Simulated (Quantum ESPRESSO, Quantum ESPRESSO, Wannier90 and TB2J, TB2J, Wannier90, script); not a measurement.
# AlNi3: a test of exchange couplings that could not be completed

Aim: exchange couplings of AlNi3 from a Wannier model, and a test of them on the energies of other orders.

Method: PBE, plane waves, collinear spins, in Quantum ESPRESSO, Wannier90 and TB2J.

Most raw output is cut from this account.

## Step 1: The starting structure

The structure is cubic, space group Pm-3m (No. 221). Conventional cell: a = 3.523 Å, b = 3.523 Å, c = 3.523 Å, α = 90.00°, β = 90.00°, γ = 90.00°. Nearest to Al lie 12 Ni at 2.49 Å. Nearest to Ni lie 4 Al at 2.49 Å and 8 Ni at 2.49 Å. Farther neighbours are not listed.

The cell is taken from the Materials Project. The cell comes from a database of computed structures and need not be a phase that has been made.

## Step 2: The magnetic state

Isotropic couplings come from the two spin channels of a collinear state, so this run has no spin–orbit coupling. It also sets the energy scale for the windows.

Starting order: parallel moments.

scf.in

```
&control
  calculation = 'scf', prefix = 'w', outdir = './tmp', pseudo_dir = './pseudo'
/
&system
  ibrav = 0, nat = 4, ntyp = 2
  ecutwfc = 74
  occupations = 'smearing', smearing = 'fd', degauss = 0.003675
  nbnd = 46
  nspin = 2
  starting_magnetization(2) = 0.083
/
&electrons
  conv_thr = 1e-09, mixing_beta = 0.4, mixing_mode = 'plain', electron_maxstep = 100
/
CELL_PARAMETERS angstrom
 3.52305473 0.00000000 0.00000000
 0.00000000 3.52305473 0.00000000
 0.00000000 0.00000000 3.52305473
ATOMIC_SPECIES
 Al 1.0 Al.upf
 Ni 1.0 Ni.upf
ATOMIC_POSITIONS crystal
 Al 0.00000000 0.00000000 0.00000000
 Ni 0.00000000 0.50000000 0.50000000
 Ni 0.50000000 0.00000000 0.50000000
 Ni 0.50000000 0.50000000 0.00000000
K_POINTS automatic
 5 5 5 0 0 0
```

On the command line:

```bash
OMP_NUM_THREADS=1 mpirun -n 4 pw.x -nk 4 -in scf.in > scf.out
```

It took 14 s on 4 MPI ranks of Arm Neoverse V2, shared host; 54 s of CPU time.

This step gave:

```yaml
fermi_energy: 16.74 eV
magnetization: 0.59 μB
absolute_magnetization: 0.79 μB
```

Spin moment in the sphere by atom:

```csv
atom,spin moment in the sphere (μB)
Al1,-0.019
Ni2,0.225
Ni3,0.225
Ni4,0.225
```

The largest moment ends at 0.23 μB, far under the largest typed one.

## Step 3: Non-self-consistent run

This interface needs every point of a uniform mesh, without symmetry, and many empty states for the outer window.

nscf.in

```
&control
  calculation = 'nscf', prefix = 'w', outdir = './tmp', pseudo_dir = './pseudo', verbosity = 'low'
/
&system
  ibrav = 0, nat = 4, ntyp = 2
  ecutwfc = 74
  occupations = 'smearing', smearing = 'fd', degauss = 0.003675
  nbnd = 76
  nspin = 2
  starting_magnetization(2) = 0.083
  nosym = .true., noinv = .true.
/
&electrons
  conv_thr = 1e-09, mixing_beta = 0.4, mixing_mode = 'plain', electron_maxstep = 100, diago_full_acc = .true.
/
CELL_PARAMETERS angstrom
 3.52305473 0.00000000 0.00000000
 0.00000000 3.52305473 0.00000000
 0.00000000 0.00000000 3.52305473
ATOMIC_SPECIES
 Al 1.0 Al.upf
 Ni 1.0 Ni.upf
ATOMIC_POSITIONS crystal
 Al 0.00000000 0.00000000 0.00000000
 Ni 0.00000000 0.50000000 0.50000000
 Ni 0.50000000 0.00000000 0.50000000
 Ni 0.50000000 0.50000000 0.00000000
K_POINTS crystal
27
 0.0000000000 0.0000000000 0.0000000000 0.03703704
 0.0000000000 0.0000000000 0.3333333333 0.03703704
 0.0000000000 0.0000000000 0.6666666667 0.03703704
 ... (the rest of the uniform mesh)
```

On the command line:

```bash
OMP_NUM_THREADS=1 mpirun -n 4 pw.x -nk 4 -in nscf.in > nscf.out
```

Run time: 35 s. Hardware: 4 MPI ranks; 2.4 min of CPU time.

## Step 4: The interface to Wannier90, spin up

Overlaps and projections are written for Wannier90; the same call with spin_component = 'down' serves the other channel.

pw2wan.in

```
&inputpp
  outdir = './tmp', prefix = 'w', seedname = 'w_up'
  write_mmn = .true., write_amn = .true., spin_component = 'up'
/
```

On the command line:

```bash
OMP_NUM_THREADS=1 mpirun -n 4 pw2wannier90.x -in pw2wan.in > pw2wannier90_up.out
```

Elapsed: 8.2 s, on 4 MPI ranks.

## Step 5: Subspace and localisation, spin up

Wannier90 first disentangles the subspace, then fixes the gauge.

w_up.win

```
num_wann = 31
num_bands = 64
exclude_bands = 1-12
dis_win_max = 66.35
dis_froz_max = 18.74
dis_num_iter = 200
dis_conv_tol = 1e-7
dis_mix_ratio = 0.8
num_iter = 100
conv_tol = 1e-6
conv_window = 4
num_print_cycles = 50
guiding_centres = true
write_hr = true
write_xyz = true
begin projections
f=0.000000,0.000000,0.000000:s;p
f=0.000000,0.500000,0.500000:s;p;d
f=0.500000,0.000000,0.500000:s;p;d
f=0.500000,0.500000,0.000000:s;p;d
end projections
begin unit_cell_cart
ang
 3.52305473 0.00000000 0.00000000
 0.00000000 3.52305473 0.00000000
 0.00000000 0.00000000 3.52305473
end unit_cell_cart
begin atoms_frac
Al 0.00000000 0.00000000 0.00000000
Ni 0.00000000 0.50000000 0.50000000
Ni 0.50000000 0.00000000 0.50000000
Ni 0.50000000 0.50000000 0.00000000
end atoms_frac
mp_grid = 3 3 3
begin kpoints
 0.0000000000 0.0000000000 0.0000000000
 0.0000000000 0.0000000000 0.3333333333
 0.0000000000 0.0000000000 0.6666666667
 ... (the rest of the uniform mesh)
end kpoints
```

On the command line:

```bash
OMP_NUM_THREADS=1 mpirun -n 4 wannier90.x w_up > wannier90_up.out
```

This step gave:

| Property | Result |
| --- | --- |
| gauge-invariant spread | 16.06 Å² |
| diagonal spread | 6.60e-4 Å² |
| off-diagonal spread | 4.932 Å² |
| total spread | 20.99 Å² |

Interpolated by postw90 (geninterp) along a path through the zone, the model misses the run's bands near the Fermi energy by 52 meV r.m.s. (383 meV at most).

## Step 6: Wannier90, spin down

w_dn.win is the same file as w_up.win; the overlaps are those of the other spin channel.

On the command line:

```bash
OMP_NUM_THREADS=1 mpirun -n 4 wannier90.x w_dn > wannier90_dn.out
```

Numbers from this step:

```
gauge-invariant spread : 16.13 Å²
diagonal spread        : 0.001077 Å²
off-diagonal spread    : 4.984 Å²
total spread           : 21.11 Å²
```

Interpolated by postw90 (geninterp) along a path through the zone, the model misses the run's bands near the Fermi energy by 44 meV r.m.s. (338 meV at most).

## Step 7: Couplings by TB2J

On the command line:

```bash
OMP_NUM_THREADS=1 wann2J.py --posfile POSCAR --efermi 16.7408 --kmesh 7 7 7 --elements Ni --prefix_up w_up --prefix_down w_dn --emin -11.4 --nz 60 --rcut 8 --np 1 --output_path TB2J_results > tb2j.out
```

The first shells as TB2J gives them (meV; mean, least and largest), not tested:

```csv
pair,distance (Å),pairs,mean,least,largest
Ni-Ni,2.491,24,49.7,-114,248
Ni-Ni,3.523,18,-19.0,-68.7,2.30
Ni-Ni,4.315,48,-2.84,-21.4,20.5
Ni-Ni,4.982,36,4.80,-20.7,20.1
Ni-Ni,5.570,48,-3.89,-21.8,6.56
```

## Step 8: Order ferro +++

order.in

```
&control
  calculation = 'scf', prefix = 'w', outdir = './tmp', pseudo_dir = './pseudo'
/
&system
  ibrav = 0, nat = 4, ntyp = 2
  ecutwfc = 74
  occupations = 'smearing', smearing = 'fd', degauss = 0.003675
  nspin = 2
  starting_magnetization(2) = 0.083
/
&electrons
  conv_thr = 1e-07, mixing_beta = 0.25, mixing_mode = 'local-TF', electron_maxstep = 100
/
CELL_PARAMETERS angstrom
 3.52305473 0.00000000 0.00000000
 0.00000000 3.52305473 0.00000000
 0.00000000 0.00000000 3.52305473
ATOMIC_SPECIES
 Al 1.0 Al.upf
 Ni 1.0 Ni.upf
ATOMIC_POSITIONS crystal
 Al 0.00000000 0.00000000 0.00000000
 Ni 0.00000000 0.50000000 0.50000000
 Ni 0.50000000 0.00000000 0.50000000
 Ni 0.50000000 0.50000000 0.00000000
K_POINTS automatic
 9 9 9 0 0 0
```

On the command line:

```bash
OMP_NUM_THREADS=1 mpirun -n 4 pw.x -nk 4 -in order.in > order.out
```

Elapsed: 26 s, on 4 MPI ranks.

The run ends ferromagnetic, with a largest moment of 0.26 μB and 0.001 eV an atom from the first run.

## Step 9: Order antiferro q=(0,0,1/2) +−+−+−

order.in

```
&control
  calculation = 'scf', prefix = 'w', outdir = './tmp', pseudo_dir = './pseudo'
/
&system
  ibrav = 0, nat = 8, ntyp = 3
  ecutwfc = 74
  occupations = 'smearing', smearing = 'fd', degauss = 0.003675
  nspin = 2
  starting_magnetization(2) = 0.083
  starting_magnetization(3) = -0.083
/
&electrons
  conv_thr = 1e-07, mixing_beta = 0.25, mixing_mode = 'local-TF', electron_maxstep = 100
/
CELL_PARAMETERS angstrom
 3.52305473 0.00000000 0.00000000
 0.00000000 3.52305473 0.00000000
 0.00000000 0.00000000 7.04610945
ATOMIC_SPECIES
 Al 1.0 Al.upf
 Ni1 1.0 Ni.upf
 Ni2 1.0 Ni.upf
ATOMIC_POSITIONS crystal
 Al 0.00000000 0.00000000 0.00000000
 Al 0.00000000 0.00000000 0.50000000
 Ni1 0.00000000 0.50000000 0.25000000
 Ni2 0.00000000 0.50000000 0.75000000
 Ni1 0.50000000 0.00000000 0.25000000
 Ni2 0.50000000 0.00000000 0.75000000
 Ni1 0.50000000 0.50000000 0.00000000
 Ni2 0.50000000 0.50000000 0.50000000
K_POINTS automatic
 9 9 5 0 0 0
```

Wall time 3.9 min (4 MPI ranks).

The run ends non-magnetic, with a largest moment of 0.00 μB and 0.003 eV an atom from the first run.

## Step 10: Order antiferro q=(1/2,1/2,1/2) +−+−+−

This run holds the same structure in another cell (a 3.523 → 7.046 Å, b 3.523 → 4.982 Å, c 7.046 → 4.982 Å, α 90.0 → 60.0°, β 90.0 → 45.0°, γ 90.0 → 45.0°).

order.in

```
&control
  calculation = 'scf', prefix = 'w', outdir = './tmp', pseudo_dir = './pseudo'
/
&system
  ibrav = 0, nat = 8, ntyp = 3
  ecutwfc = 74
  occupations = 'smearing', smearing = 'fd', degauss = 0.003675
  nspin = 2
  starting_magnetization(2) = 0.083
  starting_magnetization(3) = -0.083
/
&electrons
  conv_thr = 1e-07, mixing_beta = 0.25, mixing_mode = 'local-TF', electron_maxstep = 100
/
CELL_PARAMETERS angstrom
 7.04610945 0.00000000 0.00000000
 3.52305473 3.52305473 0.00000000
 3.52305473 0.00000000 3.52305473
ATOMIC_SPECIES
 Al 1.0 Al.upf
 Ni1 1.0 Ni.upf
 Ni2 1.0 Ni.upf
ATOMIC_POSITIONS crystal
 Al 0.00000000 0.00000000 0.00000000
 Al 0.50000000 0.00000000 0.00000000
 Ni1 0.50000000 0.50000000 0.50000000
 Ni2 0.00000000 0.50000000 0.50000000
 Ni1 0.00000000 0.00000000 0.50000000
 Ni2 0.50000000 0.00000000 0.50000000
 Ni1 0.00000000 0.50000000 0.00000000
 Ni2 0.50000000 0.50000000 0.00000000
K_POINTS automatic
 9 9 9 0 0 0
```

Wall time 11 min (4 MPI ranks); 45 min of CPU time.

The run ends non-magnetic, with a largest moment of 0.00 μB and 0.004 eV an atom from the first run.

## Step 11: Summary of results

| Quantity | Value |
| --- | --- |
| test of the couplings | not completed |

What this shows: The Wannier model misses the run's bands near the Fermi energy by more than the limits of 50 meV r.m.s. or 400 meV, so its couplings aren't tested.

[Logs and program files are shortened in this print: banners, set-up blocks, solver, clock and traceback lines can be left out without a mark of their own.]

[Logs are printed without paths, hosts, clocks, repeated set-up lines and the standing remarks that a program may print on its own settings, such as how far it seeks lower states.]

[Hosts, paths, dates, database ids (printed as entryN), source tags and the programs' standing remarks are cut or masked in the printed files.]

[Where a cell is said to come from a database of computed structures, the database is the Materials Project.]

[Lattice constants of own cells that a recipe calls measured were typed without a cited source.]

[This study's Quantum ESPRESSO runs used version 7.5.]
